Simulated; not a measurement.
## AlAs: dynamical quadrupoles

Wanted: dynamical quadrupoles and the clamped-ion piezoelectric tensor of AlAs.

Program: an electronic-structure code. Level of theory: DFT PBE, scalar-relativistic, plane waves, norm-conserving pseudopotentials. Results are calculated unless marked as measured.

## (1) Set-up

It takes space group F-43m (No. 216, cubic). Conventional cell: a = 5.661 Å, b = 5.661 Å, c = 5.661 Å, α = 90.00°, β = 90.00°, γ = 90.00°. Al has 4 As at 2.45 Å nearest. Nearest to As lie 4 Al at 2.45 Å. Farther neighbours are not listed.

## (2) Run at the given cell

The cell keeps its given size, so that the results do not carry the functional's error in volume. Symmetry or small forces leave the ions in place.

input.yaml

```yaml
crystal:
  lattice:
    - [0.0, 2.8304, 2.8304]
    - [2.8304, 0.0, 2.8304]
    - [2.8304, 2.8304, 0.0]
  atoms:
    - { symbol: Al, position: [0.0, 0.0, 0.0] }
    - { symbol: As, position: [0.75, 0.75, 0.75] }
kpoints:
  mp_grid: { grid: [8, 8, 8] }
hamiltonian:
  xc: pbe
  pseudopotentials: { kind: nc }
scf:
  occupations: { method: gaussian, width: 0.02 }
output:
  forces: true
  stress: true
  eigenvalues: true
  populations: true
  write_density: true
  write_potential: true
  elf: true
  volumetric_format: npy
```

The run is started by

```console
$ dft run input.yaml --threads 4 --pin off --max-ram 9216MiB --backend cpu --events-out ev --progress --plain --runs-dir out
```

Numbers of over 12 decimals in the logs are rounded to 6 here.

The log of the run:

```text
Engine: dft, aarch64-unknown-linux-gnu
Pseudopotentials: kind: nc
Pseudopotential: Al, nc, valence charge 3, recommended cutoff 544.227725 eV (normal), Al.nc.paw
Pseudopotential: As, nc, valence charge 15, recommended cutoff 1142.878222 eV (normal), As.nc.paw
Functional definition: PBE
  parameter kappa = 0.804
  parameter beta = 0.066725
  exchange = pbe_x(kappa = kappa, mu = beta*pi^2/3)
  correlation = pbe_c(beta = beta)
Crystal: 2 atoms, lattice volume = 45.350 Å³
Basis set: ecut = 1142.878222 eV, 3943 PW (Γ), exchange–correlation on 90×90×90 points (8 copies of the dense FFT grid, shifted against one another)
Bands: 13, of which v1, the nominal top of the filled ones, is band 9 counted from 1 (8 counted from 0)
Symmetry: 24 space group operations
Space group: F-43m (ITA 216), of the structure as read, at distance tolerance 3.6e-5 Å
k-points: 29 of 512 (time reversal used)
Non-local potential: Al, projectors of the file, l = 0: 2, l = 1: 2, l = 2: 2
Non-local potential: As, projectors of the file, l = 0: 2, l = 1: 2, l = 2: 2
Initial density: superposition of atomic densities (chi_scale 0.1, normalization cell, long waves kept (reshape's long-wave potential 0.00 eV rms))
Initial wavefunctions: pseudopotential atomic-orbital guess
Functional: x = pbe(κ = 0.804, μ = 0.219515), c = pbe(β = 0.066725)
SCF iter   1: F=—  HF=-3054.605087 eV  |F-HF|=—  |Δ(HF+E_count)|=         —  Δρ=3.68e-2  dr2=6.45e-1  ethr=3.10e-3  ⟨swp⟩=6.1  Hψ=2534  notcnv=0
preconditioner: auto → none  [insulator: Δε(μ)=1.791 eV  Ē_g=10.091 eV  σ=0.020 eV  W_gap=1.00  n_scr=14 (ndim 8)  ℏωp=15.6 eV  f_vac=0.000  D(μ)=0.00/eV (n_scr^D=0)  ε∞_Penn≈3.4]
SCF iter   2: F=—  HF=-3054.484132 eV  |F-HF|=—  |Δ(HF+E_count)|=   1.21e-1  Δρ=1.66e-2  dr2=9.50e-2  ethr=3.10e-3  ⟨swp⟩=2.1  Hψ=722  notcnv=0
SCF iter   3: F=—  HF=-3054.477235 eV  |F-HF|=—  |Δ(HF+E_count)|=   6.90e-3  Δρ=4.17e-3  dr2=7.30e-3  ethr=5.28e-4  ⟨swp⟩=3.0  Hψ=751  notcnv=0
SCF iter   4: F=—  HF=-3054.476151 eV  |F-HF|=—  |Δ(HF+E_count)|=   1.08e-3  Δρ=9.04e-4  dr2=1.12e-4  ethr=4.06e-5  ⟨swp⟩=2.2  Hψ=610  notcnv=0
SCF iter   5: F=—  HF=-3054.476202 eV  |F-HF|=—  |Δ(HF+E_count)|=   5.06e-5  Δρ=7.16e-5  dr2=1.53e-6  ethr=6.24e-7  ⟨swp⟩=3.0  Hψ=672  notcnv=0
SCF iter   6: F=—  HF=-3054.476113 eV  |F-HF|=—  |Δ(HF+E_count)|=   8.90e-5  Δρ=1.09e-5  dr2=3.75e-8  ethr=5.56e-10  ⟨swp⟩=12.1  Hψ=3143  notcnv=0
SCF iter   7: F=-3054.476113 eV  HF=-3054.476113 eV  |F-HF|=1.66e-10  |Δ(HF+E_count)|=   2.24e-8  Δρ=1.38e-6  dr2=5.03e-10  ethr=2.09e-10  ⟨swp⟩=6.7  Hψ=2185  notcnv=0
SCF 1 converged in 7 iterations: F = -3054.476113 eV  dr2 = 5.03e-10
SCF converged after 7 iterations
Free energy (F): -3054.476113 eV
Harris-Foulkes:  -3054.476113 eV  (|F-HF|=1.66e-10)
Internal energy: -3054.476113 eV  (E = F + TS)
E sigma→0 (E₀):  -3054.476113 eV
Fermi energy:    7.218982 eV
--- Per-component energies (eV) ---
  E_band       = -264.911096
  E_kinetic    = 2095.669698
  E_local      = -2812.246059  (includes V_loc(G=0)·N_el)
  E_nonlocal   = -1119.828698
  E_hartree    = 1019.221550
  E_xc         = -780.956544
  E_vxc        = -466.949640  (∫ρ·V_xc dr)
  E_ewald      = -1456.336059
  E_smearing   = -0.000000  (= −TS)
  E_closure    = -0.000000  (closes the sum)
  Σ components = -3054.476113   (vs F -3054.476113, Δ=0.00e0)
--- Forces (eV/Å), atoms counted from 1 ---
  atom   1  Al    -0.00000000     0.00000000    -0.00000000
  atom   2  As     0.00000000    -0.00000000    -0.00000000
  max |Σ_I F_I| component: 1.11e-16 eV/Å
--- Stress (GPa, compression-positive) ---
        2.593860       0.000000      -0.000000
       -0.000000       2.593860       0.000000
       -0.000000       0.000000       2.593860
  P = ⅓ Tr σ = 2.5939 GPa (25.939 kbar)
--- Band table (eV; the first three rows and the last of 29) ---
  k-point 0: bands = [... 5 lower, -5.3711, 6.4977, 6.4977, 6.4977, 8.5416, 10.7964, 10.7964, 10.7964]
  k-point 1: bands = [... 5 lower, -5.2184, 5.0714, 6.3370, 6.3370, 9.2892, 11.0783, 11.0783, 11.1998]
  k-point 2: bands = [... 5 lower, -4.7948, 3.1145, 6.0198, 6.0198, 9.1133, 11.4202, 11.4202, 12.9489]
  k-point 28: bands = [... 5 lower, -3.3746, 1.4139, 3.3261, 3.6799, 10.8305, 12.1437, 12.2088, 12.5692]
--- Löwdin populations: 2 sites ---
  site symbol       q [e]
     0     Al      2.6730
     1     As     15.2736
  spilling = 0.002962 (of n_electrons = 18.000000)
```

It took 2.6 s on 4 threads of Arm Neoverse V1, shared host; peak memory 0.38 GiB; 9.9 s of CPU time.

The column dr2 measures how far the density is from self-consistency, as an energy; F and HF (Harris–Foulkes) agree once it is small.

This step gave:

| Quantity | Value |
| --- | --- |
| free energy | -3054.4761 eV |
| pressure | 2.594 GPa |
| energy per atom | -1527.2381 eV |
| volume per atom | 22.67 Å³ |
| VBM k | 0, 0, 0 |
| CBM k | 0, -0.5, -0.5 |
| gap on the ground-state mesh | 1.443 eV |
| direct gap on the ground-state mesh | 2.044 eV |

Electrostatic potential energy in the ac plane of a cell with a along [110], b along [-110] and c along [001] of the cube at fractional y = 0.000, with atoms of Al and As within 0.2 Å of it. With pseudopotentials it is smooth inside the atoms' cores, unlike the true potential.

Ten even steps from '0' (-81 eV) to '9' (11 eV), each cell a mean:
```
1489999986214899999862
6789999998667899999986
8999999999889999999998
9999999999999999999999
9999999999999999999999
9999999999999999999999
9999999999999999999999
9999999999999999999999
9999888999999998889999
9998534799999985347999
9997100589999971005899
9997100489999971004899
8898524788888985247888
3689888987436898889874
1379999985113799999851
```
Columns run along a (8.0 Å; values clipped at the 3rd and 97th percentile), rows up along c (5.7 Å), edges of the conventional cell, whose origin can differ from the input's. Atoms in or near the plane, at fractional coordinates: Al at (0.50, 0.00), Al at (0.00, 0.00), As at (0.75, 0.25), As at (0.25, 0.25).

Valence density in the ac plane of a cell with a along [110], b along [-110] and c along [001] of the cube at fractional y = 0.000, with atoms of Al and As within 0.2 Å of it. It is the smooth field of the valence electrons, not physical close to the nuclei.

Values in units of 1e0 e/Å³, 8 rows by 16 columns, each cell a mean:
```
0.1 0.1 0.1 0.1 0.1 0.1 0.1 0.1 0.1 0.1 0.1 0.1 0.1 0.1 0.1 0.1
0.2 0.1 0.1 0.0 0.0 0.0 0.1 0.1 0.2 0.1 0.1 0.0 0.0 0.0 0.1 0.1
0.1 0.0 0.0 0.0 0.0 0.0 0.0 0.1 0.1 0.0 0.0 0.0 0.0 0.0 0.0 0.1
0.0 0.0 0.1 0.1 0.1 0.1 0.0 0.0 0.0 0.0 0.1 0.1 0.1 0.1 0.0 0.0
0.0 0.1 0.2 0.5 0.7 0.3 0.1 0.0 0.0 0.1 0.2 0.5 0.7 0.3 0.1 0.0
0.1 0.2 0.8 8.3 8.8 2.3 0.3 0.1 0.1 0.2 0.8 8.3 8.8 2.3 0.3 0.1
0.2 0.3 0.8 6.2 7.5 1.6 0.4 0.2 0.2 0.3 0.8 6.2 7.5 1.6 0.4 0.2
0.1 0.2 0.3 0.4 0.4 0.3 0.3 0.1 0.1 0.2 0.3 0.4 0.4 0.3 0.3 0.1
```
Columns run along a (8.0 Å), rows up along c (5.7 Å), edges of the conventional cell, whose origin can differ from the input's. Atoms in or near the plane, at fractional coordinates: Al at (0.50, 0.00), Al at (0.00, 0.00), As at (0.75, 0.25), As at (0.25, 0.25).

ELF in the ac plane of a cell with a along [110], b along [-110] and c along [001] of the cube at fractional y = 0.000, with atoms of Al and As within 0.2 Å of it. It is the smooth field of the valence electrons, not physical close to the nuclei.

Values, 8 rows by 16 columns, each cell a mean:
```
0.11 0.23 0.33 0.26 0.24 0.31 0.29 0.13 0.11 0.23 0.33 0.26 0.24 0.31 0.29 0.13
0.35 0.25 0.11 0.03 0.03 0.08 0.20 0.33 0.35 0.25 0.11 0.03 0.03 0.08 0.20 0.33
0.11 0.08 0.04 0.03 0.04 0.03 0.06 0.10 0.11 0.08 0.04 0.03 0.04 0.03 0.06 0.10
0.02 0.04 0.14 0.30 0.34 0.19 0.06 0.02 0.02 0.04 0.14 0.30 0.34 0.19 0.06 0.02
0.04 0.22 0.49 0.51 0.50 0.53 0.32 0.07 0.04 0.22 0.49 0.51 0.50 0.53 0.32 0.07
0.22 0.55 0.41 0.32 0.27 0.32 0.60 0.32 0.22 0.55 0.41 0.32 0.27 0.32 0.60 0.32
0.46 0.83 0.61 0.32 0.30 0.45 0.84 0.60 0.46 0.83 0.61 0.32 0.30 0.45 0.84 0.60
0.12 0.67 0.81 0.65 0.59 0.77 0.78 0.28 0.12 0.67 0.81 0.65 0.59 0.77 0.78 0.28
```
Columns run along a (8.0 Å), rows up along c (5.7 Å), edges of the conventional cell, whose origin can differ from the input's. Atoms in or near the plane, at fractional coordinates: Al at (0.50, 0.00), Al at (0.00, 0.00), As at (0.75, 0.25), As at (0.25, 0.25).

## (3) Dynamical quadrupoles, k-mesh 8×8×8

Beyond the dipole, a moving atom induces a quadrupole, which enters the long-range coupling of acoustic modes.

input.yaml, the sections that differ from step 2:

```yaml
scf:
  occupations: { method: fixed }
output:
  eigenvalues: true
phonons:
  method: dfpt
  dielectric: true
  rigid_motions: translations
  dynamical_quadrupoles: true
# crystal, kpoints, hamiltonian: as in step 2
```

The log of the run:

```text
[...]
Crystal: 2 atoms, lattice volume = 45.350 Å³
Basis set: ecut = 1142.878222 eV, 3943 PW (Γ), exchange–correlation on 90×90×90 points (8 copies of the dense FFT grid, shifted against one another)
Bands: 13, of which v1, the nominal top of the filled ones, is band 9 counted from 1 (8 counted from 0)
Symmetry: 24 space group operations
k-points: 95 of 512 (irreducible under 4 space group operations, time reversal used)
[...]
SCF iter   1: F=—  HF=-3054.605150 eV  |F-HF|=—  |Δ(HF+E_count)|=         —  Δρ=3.68e-2  dr2=6.46e-1  ethr=3.10e-3  ⟨swp⟩=5.3  Hψ=6523  notcnv=0  defer=178
[...]
SCF iter   8: F=-3054.476113 eV  HF=-3054.476113 eV  |F-HF|=3.64e-12  |Δ(HF+E_count)|=  1.54e-10  Δρ=1.20e-7  dr2=3.06e-12  ethr=1.00e-12  ⟨swp⟩=11.3  Hψ=9712  notcnv=0
SCF 1 converged in 8 iterations: F = -3054.476113 eV  dr2 = 3.06e-12
DFPT response loops at Γ: preconditioner auto → none (the input reference at scf.mixing.eps_inf says where Resta's filter doesn't serve); β = 0.50; Broyden in place of MSR1
WARN: field response: the 8×8×8 k-mesh looks too coarse for the field response at k = (0.0000, 0.0000, 0.0000), direct gap 2.044 eV: take ε∞, Z* and everything formed from them as unconverged in the mesh. The response there varies over an interband length of 2.81 Å as this mesh's differences read it, which a coarse mesh reads short; the mesh's real-space period, 32.0 Å, is under 14 times that, 39.4 Å: field_mesh: auto, beside no phonons.dynamical_quadrupoles, solves it inside a basis that this mesh spans and, under method: fd, where it gets none, on a denser mesh; else type a denser kpoints.mp_grid, and compare
phonons.dynamical_quadrupoles, q = [0.0163, 0.0266, 0.0225]: solved on the whole k mesh, with every displacement of the atoms that it solves, because it does not carry the k mesh onto itself
NSCF: frozen V_eff on 1024 k-points
DFPT response loops at q = (0.016271, 0.026625, 0.022516) (fractional): preconditioner auto → none (the input reference at scf.mixing.eps_inf says where Resta's filter doesn't serve); β = 0.50; Anderson in place of MSR1
[...]
SCF converged after 8 iterations
Free energy (F): -3054.476113 eV
[...]
Internal energy: -3054.476113 eV  (E = F + TS)
E sigma→0 (E₀):  -3054.476113 eV
Fermi energy:    6.497665 eV
[...]
--- Band table (eV; the first three rows and the last of 95) ---
  k-point 0: bands = [... 5 lower, -5.3711, 6.4977, 6.4977, 6.4977, 8.5416, 10.7964, 10.7964, 10.7964]
  k-point 1: bands = [... 5 lower, -5.2184, 5.0714, 6.3370, 6.3370, 9.2892, 11.0783, 11.0783, 11.1998]
  k-point 2: bands = [... 5 lower, -4.7948, 3.1145, 6.0198, 6.0198, 9.1133, 11.4202, 11.4202, 12.9489]
  k-point 94: bands = [... 5 lower, -3.3746, 1.4139, 3.3261, 3.6799, 10.8305, 12.1437, 12.2088, 12.5692]
--- Phonons (Γ-DFPT): 2 representative perturbations + reference, on 95 of 512 k-points (Σ response iterations 11) ---
  k mesh reduced under 4 symmetry operations, with k and −k counted as one. Each operation leaves every solved perturbation unchanged. A smaller set is not considered because the run solves the response to a homogeneous field
  ASR residual: 6.925e-5 → 0.000e0 eV/Å²; symmetrization residual: 2.894e-5 eV/Å²
  ASR residual per site (eV/Å²): 1.43e-7 6.93e-5
  Γ frequencies (cm⁻¹): 0.00 0.00 0.00 360.42 360.42 360.42
  ε∞ (high-frequency dielectric tensor):
        9.057339     0.000000     0.000000
       -0.000000     9.057339     0.000000
        0.000000     0.000000     9.057339
  ε⁰ (static dielectric tensor: ions relaxed, cell fixed):
       10.945569    -0.000000     0.000000
       -0.000000    10.945569     0.000000
        0.000000     0.000000    10.945569
  ε⁰ − ε∞ (ionic part):
        1.888230    -0.000000     0.000000
       -0.000000     1.888230     0.000000
        0.000000     0.000000     1.888230
  softest optical mode at Γ: 360.42 cm⁻¹; the repairs (sum rule, projections) moved no ω² at Γ by more than (1.41 cm⁻¹)²
  Born effective charges Z* (e; rows j = field, columns β = displacement):
    site 0:
         2.11766   -0.00000    0.00000
        -0.00000    2.11766    0.00000
         0.00000   -0.00000    2.11766
    site 1:
        -2.11766    0.00000   -0.00000
         0.00000   -2.11766   -0.00000
        -0.00000    0.00000   -2.11766
  Z* charge neutrality: 5.474e-5 e pre-enforcement
  k-mesh period / interband length: 32.0 Å / 2.81 Å = 11.39 at k = (0.0000, 0.0000, 0.0000), direct gap 2.044 eV — UNDER 14: by this measure the k-mesh is too coarse for the response
  optical modes at Γ without the LO–TO term, one row a degenerate level:
      ω (cm⁻¹)  modes    IR ((D/Å)²/amu)
        360.42      3            15.6462
  optical modes at Γ + LO–TO along q̂ = [1.0000, 0.0000, 0.0000]:
      ω (cm⁻¹)  modes    IR ((D/Å)²/amu)
        360.42      2            10.4308
        396.21      1             5.2154
  optical modes at Γ + LO–TO along q̂ = [0.0000, 1.0000, 0.0000]:
      ω (cm⁻¹)  modes    IR ((D/Å)²/amu)
        360.42      2            10.4308
        396.21      1             5.2154
  optical modes at Γ + LO–TO along q̂ = [0.0000, 0.0000, 1.0000]:
      ω (cm⁻¹)  modes    IR ((D/Å)²/amu)
        360.42      2            10.4308
        396.21      1             5.2154
  Dynamical quadrupoles Q (e·Å), at zero macroscopic field:
    site 0          xx        yy        zz        yz        xz        xy
      x         0.0000    0.0000    0.0000   -7.1003    0.0000   -0.0000
      y        -0.0000    0.0000   -0.0000   -0.0000   -7.1003    0.0000
      z         0.0000    0.0000    0.0000   -0.0000   -0.0000   -7.1003
    site 1          xx        yy        zz        yz        xz        xy
      x        -0.0000   -0.0000   -0.0000    3.2160   -0.0000    0.0000
      y         0.0000    0.0000    0.0000    0.0000    3.2160   -0.0000
      z        -0.0000   -0.0000    0.0000    0.0000    0.0000    3.2160
  Q's dependence on the step in q: 5.53e-2 e·Å; a scale of what the loops' stops leave: 6.60e-4 e·Å; fit residual: 1.16e-4 e·Å
  Born charges from the same solves miss those of the field response on the same k-mesh (before the sum rule is enforced) by 4.77e-2 e
  Clamped-ion proper piezoelectric tensor, from the sum of Q over the cell (C/m²):
                    xx        yy        zz        yz        xz        xy
      x       -0.00000   0.00000   0.00000   0.68615  -0.00000   0.00000
      y        0.00000   0.00000   0.00000  -0.00000   0.68615  -0.00000
      z       -0.00000   0.00000   0.00000   0.00000  -0.00000   0.68615
```

The job ended after 24 min (4 threads; peak memory 6.4 GiB).

Numbers from this step:

```
CBM k         : -0.5, 0, -0.5
Γ frequencies : 0, 0, 0, 360.4, 360.4, 360.4 cm⁻¹ (negative: imaginary), no LO-TO term
point group   : -43m
```

ε∞:

```
9.06 0.00 0.00
0.00 9.06 0.00
0.00 0.00 9.06
```

Born charge (rows field, columns displacement) (e), principal values of the symmetric part by kind of site:

```csv
atom,atoms with these values,low,middle,high,mean
Al1,1,2.12,2.12,2.12,2.12
As2,1,-2.12,-2.12,-2.12,-2.12
```

In full for Al1:

```
2.12 0.00 0.00
0.00 2.12 0.00
0.00 0.00 2.12
```

ε₀ (ions relaxed, fixed cell):

```
10.95  0.00  0.00
 0.00 10.95  0.00
 0.00  0.00 10.95
```

No LO-TO term; unit eigenvectors of the mass-weighted matrix. The modes at Γ (shares of kinetic energy by element, %):

```csv
mode,frequency (cm⁻¹),symmetry,Al %,As %
1,0.0,T2,26,74
2,0.0,T2,26,74
3,0.0,T2,26,74
4,360.4,T2,74,26
5,360.4,T2,74,26
6,360.4,T2,74,26
```

Displacements in mode 4 (360.4 cm⁻¹), the largest set to 1:
```
Al1  1.00  0.00  0.00
As2 -0.36  0.00  0.00
```

Transverse modes. Lines of the infrared spectrum (strongest = 100):

```csv
position (cm⁻¹),label,"IR intensity ((D/A)^2/amu), degenerate modes summed, relative"
360,T2,100
```

Lorentz oscillators from the run's modes, damping 2 % of each frequency (typed, at least 3 cm⁻¹). Reflectivity, E along x against wavenumber; read off at these points:

wavenumber (cm⁻¹), reflectivity, E along x and a bar:
```
     25.0      0.287 #########
     50.0      0.288 #########
     75.0      0.289 #########
    100.0      0.290 #########
    125.0      0.292 #########
    150.0      0.294 #########
    175.0      0.297 ##########
    200.0      0.301 ##########
    225.0      0.307 ##########
    250.0      0.315 ##########
    275.0      0.328 ###########
    300.0      0.350 ############
    325.0      0.394 #############
    350.0      0.533 ###################
    368.0      0.824 ##############################
    375.0      0.811 ##############################
    400.0      0.049 
    425.0      0.120 ###
    450.0      0.167 #####
    475.0      0.191 ######
    500.0      0.204 ######
    525.0      0.213 ######
    550.0      0.220 #######
    575.0      0.225 #######
    600.0      0.228 #######
    625.0      0.231 #######
```

Quadrupole components over 0.05 e·Å (displacement β, moment γδ):

```csv
atom,β,γδ,Q (e·Å)
Al1,x,yz,-7.10
Al1,y,xz,-7.10
Al1,z,xy,-7.10
As2,x,yz,3.22
As2,y,xz,3.22
As2,z,xy,3.22
```

The ε∞ is isotropic, 9.06. Mean Born charge (rows field, columns displacement): Al1 2.12, As2 -2.12 e.

(Part 1 of 2 ends here.)

[Launcher and loader lines and one remark on files are left out of these logs.]

[Logs are printed without paths, hosts, clocks, repeated set-up lines and the standing remarks that a program may print on its own settings, such as how far it seeks lower states.]

[Hosts, paths, dates, database ids (printed as entryN), source tags and the programs' standing remarks are cut or masked in the printed files.]
